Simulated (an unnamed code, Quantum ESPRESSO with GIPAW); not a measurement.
# Solid-state NMR of AlH3 by GIPAW, part 2 of 2

The task is to compute the NMR parameters of AlH3 site by site.

What was measured: 27Al quadrupolar coupling 0.25 MHz, in “Applications of Nuclear Magnetic Resonance to Metal Hydrogen Materials. Part II: High Resolution (HR) Solid State NMR” (Applications of Nuclear Magnetic Resonance to Metal Hydrogen Materials. Part II: High Reso, 2008), quoting earlier work. Signs of C_Q are not measured. The 27Al shift is 5.8 ppm against aqueous Al3+, in “Applications of Nuclear Magnetic Resonance to Metal Hydrogen Materials. Part II: High Resolution (HR) Solid State NMR” (Applications of Nuclear Magnetic Resonance to Metal Hydrogen Materials. Part II: High Reso, 2008), quoting earlier work.

Quantum ESPRESSO with GIPAW; PBE.

So far. Step 2 (Self-consistent run): It converged in 10 cycles to an estimated accuracy of 7e-13 Ry, on 32 irreducible k-points.

## (3) Shieldings (continued)

Level of this step: DFT, PBE, plane-wave PAW (pslibrary 1.0.0 recipes), scalar-relativistic, GIPAW shieldings (Quantum ESPRESSO with GIPAW).

The f-sum rule is met to 0.0017 of 12.0 (0.01 %). Converged shieldings require that this miss be small, but a small miss does not prove them. gipaw.x warns that with these symmetry operations the susceptibility and the shape term are unreliable; the other terms are not touched.

From the symmetric part of each tensor, with principal values σ11 ≤ σ22 ≤ σ33: σ_iso is their mean, the span is σ33 − σ11 and the skew 3(σ_iso − σ22)/span. (gipaw.x prints an anisotropy in another convention.)

```csv
site,atom no.,atoms in cell,σ_iso (ppm),span (ppm),skew
Al,1,2,559.5,31.0,-1.00
H,3,6,22.74,0.81,0.23
```

The printed totals hold a macroscopic shape term of 2.7 ppm, which is taken off the shieldings here and below (some reference lines add a sphere's term back, as they say). It is the term of a spherical sample, from the valence susceptibility, a rough estimate, since the susceptibility converges slowly and lacks part of the PAW terms, above all in hexagonal and trigonal cells. Differences within the crystal don't depend on it, but shieldings of different compounds can't be compared to better than a few ppm without it.

An axis of order three or more runs through Al, so two principal values coincide and the skew is ±1. In this run the largest span is that of Al (site symmetry -3), with principal values 538.8, 569.9 and 569.9 ppm.

How the isotropic values are made up (ppm). The core part is that of the free atom's core; bare is the current of the smooth valence states; the last two are what the PAW spheres add to the diamagnetic and the paramagnetic current:

```csv
site,core,bare,"reconstruction, dia","reconstruction, para"
Al,766.8,-10.9,2.2,-198.5
H,0.0,21.7,1.1,0.0
```

## (4) Field gradients

27Al and 2H have a quadrupole moment, which couples to the field gradient and broadens the lines. The gradient is a property of the ground-state density and needs no response; it is taken from a second code that counts the whole PAW charge. C_Q = eQV_zz/h, with Q = 0.1466 barn for 27Al, 0.00285783 barn for 2H.

This step: DFT, PBE, plane-wave PAW, default files (PAW set soft_2), scalar-relativistic, field gradients (unnamed code), on the same atoms.

input.yaml reads:

```yaml
crystal:
  lattice:
    - [2.22465, 1.2844022764, 3.9345666667]
    - [-2.22465, 1.2844022764, 3.9345666667]
    - [0.0, -2.5688045527, 3.9345666667]
  atoms:
    - { symbol: Al, position: [0.0, 0.0, 0.0] }
    - { symbol: Al, position: [0.5, 0.5, 0.5] }
    - { symbol: H, position: [0.8821358249, 0.25, 0.6178641751] }
    - { symbol: H, position: [0.25, 0.6178641751, 0.8821358249] }
    - { symbol: H, position: [0.6178641751, 0.8821358249, 0.25] }
    - { symbol: H, position: [0.1178641751, 0.75, 0.3821358249] }
    - { symbol: H, position: [0.75, 0.3821358249, 0.1178641751] }
    - { symbol: H, position: [0.3821358249, 0.1178641751, 0.75] }
kpoints:
  mp_grid: { grid: [6, 6, 6] }
scf:
  occupations: { method: fixed }
hamiltonian:
  xc: pbe
output:
  forces: false
  stress: false
  efg: { quadrupole_moments_barn: { Al: 0.1466, H: 0.00285783 } }
```

Command:

```sh
$ dft run input.yaml --threads 4 --pin off --max-ram 8192MiB --backend cpu --events-out ev --progress --plain --runs-dir out
```

The log of the run:

```text
[... set-up, SCF cycles and energies left out ...]
--- PAW observables at the nuclei: V_zz in 10²¹ V/m², potentials from the cell's mean, atoms counted from 1 ---
  atom   1  Al V_zz =    +0.004461   η = 0.0000   by run symmetry: allowed   C_q = +0.0158 MHz
  atom   2  Al V_zz =    +0.004461   η = 0.0000   by run symmetry: allowed   C_q = +0.0158 MHz
  atom   3  H  V_zz =    +1.250963   η = 0.1615   by run symmetry: allowed   C_q = +0.0864 MHz
  atom   4  H  V_zz =    +1.250963   η = 0.1615   by run symmetry: allowed   C_q = +0.0864 MHz
  atom   5  H  V_zz =    +1.250963   η = 0.1615   by run symmetry: allowed   C_q = +0.0864 MHz
  atom   6  H  V_zz =    +1.250963   η = 0.1615   by run symmetry: allowed   C_q = +0.0864 MHz
  atom   7  H  V_zz =    +1.250963   η = 0.1615   by run symmetry: allowed   C_q = +0.0864 MHz
  atom   8  H  V_zz =    +1.250963   η = 0.1615   by run symmetry: allowed   C_q = +0.0864 MHz
[the lines on potentials at the nuclei are left out]
```

Run time: 0.51 s. Hardware: 4 threads of Arm Neoverse V2, shared host; peak memory 0.31 GiB.

The same from gipaw.x, job efg, which warns that it leaves out the neighbours' augmentation charge. V_zz in 10²¹ V/m²:

```csv
site,unnamed code,gipaw.x,"η_Q, first","η_Q, second"
Al,0.004,0.015,0.00,0.00
H,1.251,1.214,0.16,0.16
```

Gradients over 0.05 agree within 3 %.

## (5) From shieldings to shifts

Covalently bonded atoms count as neighbours within 1.18 times the sum of their radii. Otherwise a cation's neighbours lie within 1.2 times its shortest bond (1.3 for large cations, each anion's radius taken off where they differ), and an anion's are the cations that count it.

```csv
site,atom no.,atoms in cell,surroundings,bonds (Å),σ_iso (ppm),C_Q (MHz),η_Q
Al,1,2,AlH6,1.721,559.5,0.02,0.00
H,3,6,bound to Al2,1.721,22.74,0.086,0.16
```

## (6) What the settings change

Each row names what was changed: the structure as given shows what the relaxation did; another cutoff tests the basis.

Changes of σ_iso (ppm) against the run above (PBE, cutoffs 55 and 330 Ry, mesh 6×6×6).

```csv
run,f-sum miss,Al,H
structure as given,0.0017,+1.9,+0.09
cutoffs 45 and 270 Ry (coarse on purpose),0.0010,+0.0,-0.06
```

The largest move is +1.9 ppm, on Al, from structure as given.

## (7) Against experiment

```csv
quantity,site,measured,calculated,difference
27Al quadrupolar coupling (MHz),Al,0.25,0.016,-0.234
```

Without a fitted line the measured shift still tests the calculation: for an exact theory σ + δ is one number for all compounds of a nucleus, up to the shape term, which is left out of σ and differs by some ppm between compounds.

```csv
"nucleus, site",σ_iso (ppm),measured δ (ppm),σ + δ (ppm),"σ + δ of other compounds, same level"
"27Al, Al",559.5,5.8,565.3,"AlN 556.8, AlP 555.6"
```

## (8) Outcome

```
27Al shielding without shape term : 559.5 ppm
27Al size of C_Q                  : 0.02 MHz
1H shielding without shape term   : 22.74 ppm
2H size of C_Q                    : 0.086 MHz
```

In words: 27Al has one site (AlH6), with isotropic shielding 559.5 ppm (shape term left out) and C_Q 0.02 MHz. A shift needs a reference, δ = σ_ref − σ, fixed on measured compounds; for 27Al of this kind at this level too few were at hand, or they scattered too widely about a line, so none is given. For 27Al, σ + δ is 565.3 ppm here and 556.2 ppm on average over 2 other sites: with that reference and slope one the shift would be off by -9.2 ppm. The couplings are off by up to 93.7 %. The cause was not traced; the calculation is for static atoms, and field gradients are sensitive to small errors of the structure. A finer mesh and a higher cutoff were not carried through on these files. The run with cutoffs 45 and 270 Ry is off by 0.0100 ppm on Al, and by 0.06 ppm at most. Hydrogen's values are less sure: the bulk susceptibility matters on its narrow scale, and it is treated as a fixed classical nucleus at 0 K. This build of gipaw.x prints that it is not audited and that its numbers are no references by themselves. It also reports spline_ps as false although the input sets it; why was not traced.

[Banner, clock, file and message-heading lines were taken out of the pw.x and gipaw.x logs.]

[Logs are printed without paths, hosts, clocks, repeated set-up lines and the standing remarks that a program may print on its own settings, such as how far it seeks lower states.]

[Hosts, paths, dates, database ids (printed as entryN), source tags and the programs' standing remarks are cut or masked in the printed files.]

[Where no reference line passes its bar on scatter, no shift is given, so a measured shift of this compound may stand uncompared.]

[This study's Quantum ESPRESSO runs used a patched development version (8.0dev).]
